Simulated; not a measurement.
# H_C (+2) in a 108-atom cell of SiC (P6_3mc)

Wanted: the geometry of H_C at charge +2 in SiC (P6_3mc), and the states that it brings. We take a cell of 108 host atoms with 1 C taken out and 1 H put in.

Main program and level: unnamed code; plane-wave PAW DFT, r2SCAN and HSE06; relaxation and single points of a defect supercell at fixed charge in a uniform background.

Report form: the programs' logs are mostly left out.

In doubt: a hybrid run on one k-point (steps 3, 4), which bears on gaps, levels and energies.

## Step 1: Set-up

The cell holds 108 atoms: 54 Si, 53 C and 1 H. Its edges and angles: a = 9.236 Å, b = 9.236 Å, c = 15.108 Å, α = 90.0°, β = 90.0°, γ = 120.0°. It derives from SiC (space group P6_3mc). Nearest the centre at fractional (0.556, 0.444, 0.542): H59 at 0.00 Å, Si89 at 1.89 Å, Si53 at 1.89 Å, Si101 at 1.89 Å, Si51 at 1.89 Å, C23 at 3.08 Å, C47 at 3.08 Å, C11 at 3.08 Å. The cell carries charge +2.

Known beforehand: the electronic dielectric constant, (7.09, 7.09, 7.35), and the static one, (10.43, 10.43, 10.95), computed on the host (DFPT, PBEsol, on the r2SCAN cell), and a cell off the functional's own equilibrium shifts the ionic part.

The cell's shortest repeat is 9.2 Å.

The total moment is held at 1 μB.

## Step 2: Geometry, r2SCAN

Random displacements of about 0.05 Å break the site symmetry at the start, so that the relaxation can reach a distorted minimum if there is one. Forces are taken at one point at (¼, ¼, ¼). The cell holds 2 electrons fewer than the neutral one, with a uniform background that keeps it neutral on the whole. The electron count is odd, so at least one spin is unpaired; this run locks the moment at 1 μB.

The input, qp2_M1.relax/input.yaml:

```yaml
crystal:
  lattice:
    - [3.07866498, 0.0, 0.0]
    - [-1.53933249, 2.66620208, 0.0]
    - [0.0, 0.0, 15.1078644]
  atoms:
    - { symbol: Si, position: [0.333333, 0.666667, 0.832985] }
    - { symbol: Si, position: [0.666667, 0.333333, 0.332985] }
    - { symbol: Si, position: [0.666667, 0.333333, 0.666501] }
    - { symbol: Si, position: [0.333333, 0.666667, 0.166501] }
    - { symbol: Si, position: [0.0, 0.0, 0.499722] }
    - { symbol: Si, position: [0.0, 0.0, 0.999722] }
    - { symbol: C, position: [0.0, 0.0, 0.874367] }
    - { symbol: C, position: [0.0, 0.0, 0.374367] }
    - { symbol: C, position: [0.333333, 0.666667, 0.707997] }
    - { symbol: C, position: [0.666667, 0.333333, 0.207997] }
    - { symbol: C, position: [0.666667, 0.333333, 0.541528] }
    - { symbol: C, position: [0.333333, 0.666667, 0.041528] }
  supercell: [3, 3, 1]
  defects: [{ substitution: { at: 58, symbol: H } }]
total_charge: 2
basis:
  ecutwfc: 500
  xc_grid: 2
hamiltonian:
  xc: r2scan
  pseudopotentials: { kind: paw, paw: { folder: soft_1 } }
kpoints:
  mp_grid: { grid: [1, 1, 1], shift: [0.25, 0.25, 0.25] }
magnetization:
  spin_polarized: true
  initial_magnetization: 1
  spin_locking: { lock_magnetization: hard }
scf:
  occupations: { method: fixed }
  max_iter: 60
output:
  forces: true
  charged_corrections:
    epsilon: [7.09, 7.09, 7.35]
    static_epsilon: [10.43, 10.43, 10.95]
    defect_position: [0.555556, 0.444444, 0.541529]
relax:
  f_tol: 0.02
  max_steps: 60
  random_displacement: { amplitude: 0.05, seed: 4020 }
checkpoint:
  write: "../qp2_M1.relax.run"
  compress: false
  write_wavefunctions: true
  write_every: 100000
```

Started as:

```bash
$ dft run input.yaml --threads 8 --pin off --max-ram 18841MiB --backend cpu --events-out ev --progress --plain --runs-dir out
```

Wall time 4.4 min (8 threads of Arm Neoverse V2, shared host); peak memory 5.3 GiB.

The steps of the relaxation:

```tsv
step	energy less that of the first step (eV)	largest force component (eV/Å)
1	0.0000	3.1917
2	-3.8919	1.2877
3	-4.9085	0.6149
4	-5.0384	0.3677
5	-5.0308	0.8441
6	-5.0633	0.1301
7	-5.0680	0.0366
8	-5.0684	0.0189
```

Relaxation step 5 was tried and not accepted.

The atoms that moved most (Å, from the sites as typed, ahead of the random displacement, the mean shift of all atoms taken out):

```tsv
atom	dx	dy	dz	length
H59	0.143	0.506	-0.072	0.530
Si51	-0.010	-0.021	0.242	0.243
Si89	0.141	-0.115	-0.071	0.196
Si101	0.026	0.168	-0.043	0.175
Si53	-0.117	-0.119	-0.040	0.172
Si37	0.002	-0.016	0.042	0.046
C107	0.021	0.037	0.003	0.043
Si49	0.000	-0.007	0.037	0.038
```

The largest force component ends at 0.0189 eV/Å, within the tolerance of 0.02 eV/Å. The energy fell by 5.07 eV, counted from the randomly displaced start.

Neighbours of H59 at the end:

```tsv
atom	distance (Å)
Si101	1.565
Si89	2.245
Si51	2.269
Si53	2.426
C107	2.616
C71	2.748
C104	2.775
C93	2.945
C95	2.947
```

## Step 3: Relaxing the atoms, HSE06

A change of functional changes the forces, most of all where a carrier localises, so the structure is relaxed again under HSE06.

The input, qp2_M1.hrelax/input.yaml:

```yaml
crystal:
  checkpoint: "../qp2_M1.relax.run"
  host: checkpoint
total_charge: 2
basis:
  ecutwfc: 420
  xc_grid: 2
hamiltonian:
  xc: hse06
  pseudopotentials: { kind: paw, paw: { folder: soft_1 } }
kpoints:
  mp_grid: { grid: [1, 1, 1], shift: [0.25, 0.25, 0.25] }
magnetization:
  spin_polarized: true
  initial_magnetization: 1
  spin_locking: { lock_magnetization: hard }
scf:
  occupations: { method: fixed }
  max_iter: 60
output:
  forces: true
  charged_corrections:
    epsilon: [7.09, 7.09, 7.35]
    static_epsilon: [10.43, 10.43, 10.95]
    defect_position: [0.555556, 0.444444, 0.541529]
relax:
  f_tol: 0.03
  max_steps: 40
  escape_saddle: false
checkpoint:
  write: "../qp2_M1.hrelax.run"
  compress: false
  write_wavefunctions: true
  write_every: 100000
```

Wall time 16 min (8 threads); peak memory 6 GiB; 2.1 h of CPU time.

Step by step:

```tsv
step	energy less that of the first step (eV)	largest force component (eV/Å)
1	0.0000	0.1475
2	-0.0022	0.0461
3	-0.0026	0.0209
```

The atoms that moved most (Å):

```tsv
atom	dx	dy	dz	length
Si51	0.000	0.001	0.017	0.017
H59	-0.011	-0.012	-0.005	0.017
Si89	0.009	-0.005	-0.005	0.012
```

The largest force component ends at 0.0209 eV/Å, within the tolerance of 0.03 eV/Å. The energy fell by 0.00 eV.

Neighbours of H59 at the end:

```tsv
atom	distance (Å)
Si101	1.570
Si89	2.254
Si51	2.288
Si53	2.414
C107	2.631
C71	2.751
C104	2.776
C95	2.957
C93	2.958
```

## Step 4: Single point

This run also reports how far each state near the gap is spread, and the spin density at the nuclei.

The input, qp2_M1.hybq/input.yaml:

```yaml
crystal:
  checkpoint: "../qp2_M1.hrelax.run"
  host: checkpoint
total_charge: 2
basis:
  ecutwfc: 420
  xc_grid: 2
hamiltonian:
  xc: hse06
  pseudopotentials: { kind: paw, paw: { folder: soft_1 } }
kpoints:
  mp_grid: { grid: [1, 1, 1], shift: [0.25, 0.25, 0.25] }
magnetization:
  spin_polarized: true
  initial_magnetization: 1
  spin_locking: { lock_magnetization: hard }
scf:
  occupations: { method: fermi_dirac, width: 0.01 }
  max_iter: 60
output:
  forces: true
  charged_corrections:
    epsilon: [7.09, 7.09, 7.35]
    static_epsilon: [10.43, 10.43, 10.95]
    defect_position: [0.555556, 0.444444, 0.541529]
  eigenvalues: true
  eigenstates: { localisation: true }
  populations: true
  efg: {}
  write_density: true
  write_potential: true
  volumetric_format: npy
checkpoint:
  read: "../qp2_M1.hrelax.run"
  write: "../qp2_M1.hybq.run"
  compress: false
  write_wavefunctions: false
  write_every: 100000
```

Elapsed: 5.9 min, on 8 threads; peak memory 5.6 GiB.

From eigenstates.tsv, first k-point; energies on the run's zero. The participation number counts the atoms that a state is spread over, of 108; bands count from 0.

```tsv
spin	band	energy (eV)	occupation	participation	largest share on	share
down	207	8.065	1.00	69.6	C79	0.03
down	208	8.133	1.00	61.2	C94	0.03
down	209	8.265	1.00	68.0	C96	0.03
down	210	8.340	1.00	61.5	C24	0.04
down	211	8.390	1.00	56.8	C72	0.04
down	212	8.544	1.00	65.1	C36	0.03
down	213	10.887	0.00	14.0	H59	0.15
down	214	11.644	0.00	14.8	Si51	0.17
down	215	11.861	0.00	18.0	Si53	0.16
down	216	12.277	0.00	76.7	Si101	0.03
down	217	12.439	0.00	93.3	Si89	0.03
up	208	8.127	1.00	60.3	C94	0.04
up	209	8.259	1.00	67.4	C96	0.03
up	210	8.335	1.00	61.4	C24	0.04
up	211	8.384	1.00	57.1	C72	0.04
up	212	8.538	1.00	64.5	C36	0.03
up	213	9.585	1.00	11.1	Si53	0.21
up	214	11.387	0.00	13.6	Si89	0.19
up	215	11.500	0.00	12.7	Si51	0.22
up	216	12.213	0.00	76.2	Si101	0.03
up	217	12.388	0.00	98.8	Si89	0.02
up	218	12.624	0.00	84.9	Si16	0.02
```

Under HSE06 at one point at (¼, ¼, ¼), the highest filled state is spin up, spread over 11 of 108 atoms, and the lowest empty one, 1.30 eV above it, is spin down, spread over 14 of 108 atoms.

Löwdin populations of the atoms near the centre, and their excess over far atoms of the same element, which can also hold differences between inequivalent host sites (the log counts sites from 0):

```tsv
atom	distance from the centre (Å)	electrons	excess
H59	0.51	1.135	-
Si101	2.05	3.077	0.124
Si53	2.06	3.130	0.177
Si89	2.09	2.995	0.042
Si51	2.15	2.957	0.004
C95	3.05	4.921	-0.023
C93	3.06	4.925	-0.019
C23	3.07	4.916	-0.028
```

The largest moments in the atoms' spheres: Si53 0.07, H59 0.04, Si101 0.02, C47 0.02, Si89 0.02, C71 0.01 μB.

Isotropic hyperfine couplings from the contact spin densities (Fermi contact term with core polarisation, no dipolar part), the largest:

```tsv
atom	isotope	distance from the centre (Å)	contact spin density (e/Å³)	A (MHz)
Si53	29Si	2.06	1.61	-211.6
Si101	29Si	2.05	1.10	-145.1
Si5	29Si	4.75	0.584	-76.9
H59	1H	0.51	0.0888	58.8
C107	13C	3.12	0.289	48.1
Si89	29Si	2.09	0.333	-43.8
Si17	29Si	4.75	0.295	-38.8
C11	13C	3.11	0.154	25.7
Si77	29Si	4.74	0.186	-24.5
C71	13C	3.08	0.111	18.4
```

Spin density in the bc plane at fractional x = 0.556, through the centre, with atoms of Si and C and H within 0.45 Å of it.

Ten even steps from '_' (-0.78 × 1e-2 e/Å³) to '@' (4.51 × 1e-2 e/Å³), each cell a mean:
```
....................................................
....................................................
....................................................
....................................................
....................................................
....................::..............................
................::::::::............................
....................................................
..................::----::..........................
::::..........::--====--..............::::..........
--++==--==....==**##==..__..----::..::==----::::::::
----::--==..::**@@@@++..__::++==::..::--::----::::--
............::==****==::....::::..................::
................::::................................
....................................................
..................::::..............................
....................................................
....................................................
....................................................
....................................................
....................................................
....................................................
....................................................
....................................................
```
Columns run along b (9.2 Å), rows up along c (15.1 Å). Atoms in or near the plane, at fractional coordinates: Si at (0.11, 0.33), Si at (0.11, 0.67), C at (0.11, 0.21), C at (0.11, 0.54), Si at (0.45, 0.33), Si at (0.44, 0.68), C at (0.44, 0.21), H at (0.51, 0.54), Si at (0.78, 0.33), Si at (0.78, 0.67), C at (0.78, 0.21), C at (0.78, 0.54).

Valence density in the bc plane at fractional x = 0.556, through the centre, with atoms of Si and C and H within 0.45 Å of it. It is the smooth field of the valence electrons, not physical close to the nuclei.

Values in e/Å³, 13 rows by 16 columns, each cell a mean:
```
0.2 0.1 0.1 0.2 0.3 0.2 0.1 0.1 0.1 0.3 0.3 0.1 0.1 0.1 0.2 0.3
0.3 0.1 0.1 0.4 0.7 0.4 0.1 0.1 0.2 0.6 0.6 0.2 0.1 0.2 0.5 0.7
0.2 0.1 0.1 0.2 0.4 0.3 0.1 0.1 0.2 0.3 0.3 0.1 0.1 0.1 0.3 0.4
0.4 0.2 0.2 0.4 0.4 0.4 0.3 0.2 0.4 0.4 0.4 0.3 0.2 0.3 0.4 0.4
0.3 0.3 0.3 0.3 0.2 0.3 0.2 0.2 0.3 0.3 0.3 0.3 0.3 0.3 0.3 0.3
0.5 1.3 1.2 0.5 0.1 0.1 0.1 0.3 0.3 0.1 0.2 0.8 1.4 1.0 0.3 0.2
0.5 0.8 0.8 0.5 0.3 0.2 0.1 0.2 0.3 0.2 0.3 0.6 0.9 0.7 0.4 0.3
0.2 0.2 0.2 0.3 0.3 0.3 0.2 0.2 0.2 0.3 0.3 0.2 0.2 0.2 0.3 0.3
0.4 0.2 0.3 0.4 0.4 0.4 0.3 0.2 0.4 0.4 0.4 0.4 0.2 0.3 0.4 0.4
0.4 0.9 0.9 0.3 0.1 0.2 0.8 1.0 0.5 0.2 0.2 0.5 1.0 0.7 0.2 0.1
0.6 1.3 1.2 0.6 0.3 0.5 1.1 1.3 0.8 0.3 0.4 0.9 1.3 1.1 0.4 0.3
0.2 0.1 0.1 0.2 0.3 0.2 0.1 0.1 0.2 0.2 0.2 0.2 0.1 0.2 0.2 0.3
0.3 0.1 0.1 0.4 0.7 0.5 0.1 0.1 0.3 0.6 0.6 0.2 0.1 0.2 0.5 0.7
```
Columns run along b (9.2 Å), rows up along c (15.1 Å). Atoms in or near the plane, at fractional coordinates: Si at (0.11, 0.33), Si at (0.11, 0.67), C at (0.11, 0.21), C at (0.11, 0.54), Si at (0.45, 0.33), Si at (0.44, 0.68), C at (0.44, 0.21), H at (0.51, 0.54), Si at (0.78, 0.33), Si at (0.78, 0.67), C at (0.78, 0.21), C at (0.78, 0.54).

Electrostatic potential energy in the bc plane at fractional x = 0.556, through the centre, with atoms of Si and C and H within 0.45 Å of it. With pseudopotentials it is smooth inside the atoms' cores, unlike the true potential.

Values in eV, 13 rows by 16 columns, each cell a mean:
```
 10  12  12   9   6   8  11  12  10   7   7  11  12  11   8   6
 10  12  12   9   5   8  12  13  10   5   6  11  13  12   7   5
  9  11  11   8   5   7  10  10   9   5   6  10  11  10   7   5
  5  -6  -5   7   9   5 -10 -12  -3   9   9   2  -7  -2   9  10
 -4 -14 -16   0  10   5 -12 -13  -5  10   8 -11 -12 -16   6  10
  6 -15 -13   8  11  11  10   7   8  11  10   0 -17  -6  10  10
  5  -3  -2   5   3   7  11   9   8   6   5   4  -5   2   4   1
 10   6   6   9   9  10   7   5   9  10  10   9   5   8  10  10
 -5 -17 -19  -1   9   3 -19 -15 -12   8   8 -13 -14 -19   5   9
  7 -11  -9   8  11  10  -4 -13   3  11  11   2 -13  -3  10  11
  4 -16 -14   5   3   5  -9 -17   0   4   4  -2 -18  -7   5   3
 11  13  12  10   8  10  12  13  11   8   9  12  13  12   9   8
  9  12  12   8   3   7  12  12  10   4   5  10  12  11   6   3
```
Columns run along b (9.2 Å; values clipped at the 3rd and 97th percentile), rows up along c (15.1 Å). Atoms in or near the plane, at fractional coordinates: Si at (0.11, 0.33), Si at (0.11, 0.67), C at (0.11, 0.21), C at (0.11, 0.54), Si at (0.45, 0.33), Si at (0.44, 0.68), C at (0.44, 0.21), H at (0.51, 0.54), Si at (0.78, 0.33), Si at (0.78, 0.67), C at (0.78, 0.21), C at (0.78, 0.54).

## Step 5: Results

```
charge                                                                 : +2
total moment                                                           : 1.00 μB, locked in the input
energy gained in the first finished relaxation of this state as set up : 5.07 eV, from the randomly displaced start
largest displacement from the ideal sites (HSE06)                      : 0.52 Å, counted against the far atoms
neighbours of H59 (HSE06)                                              : Si 1.57, Si 2.25, Si 2.29, Si 2.41, C 2.63, C 2.75, C 2.78 Å
move of H59 off its site                                               : 0.52 Å
highest filled state at the first k-point                              : spin up, spread over 11 of 108 atoms
lowest empty state at the first k-point                                : 1.30 eV above it, spin down, spread over 14 of 108 atoms
largest moment in an atom's sphere                                     : 0.07 μB on Si53, 2.1 Å from the centre
largest contact hyperfine coupling                                     : -212 MHz (29Si, Si53)
```

**Reading.** At charge +2 the cell relaxes by 5.07 eV from its start (a figure that depends in part on that start) in its first finished relaxation; after the last one (HSE06) atoms stand up to 0.52 Å from the ideal sites; at the first k-point the highest filled state is spread over 11 of 108 atoms and the lowest empty one lies 1.30 eV above it. The energy fell by 5.068 eV from the randomly displaced start; against the sites as typed, H59 ends farthest off, by 0.53 Å, once the mean shift is taken out. Under HSE06, from the first step to the last the energy fell by 0.003 eV, and the largest move was 0.017 Å (Si51). What this leaves open: one k-point off the zone centre stands for the whole zone.

[Logs are printed without paths, hosts, clocks, repeated set-up lines and the standing remarks that a program may print on its own settings, such as how far it seeks lower states.]

[Hosts, paths, dates, database ids (printed as entryN), source tags and the programs' standing remarks are cut or masked in the printed files.]

[A defect's name tells the site on which it was built; relaxed atoms can leave that site.]

[For some hosts the program warned that the k-mesh of the response run may be too coarse for force constants and the static dielectric constant; such warnings are not shown here.]
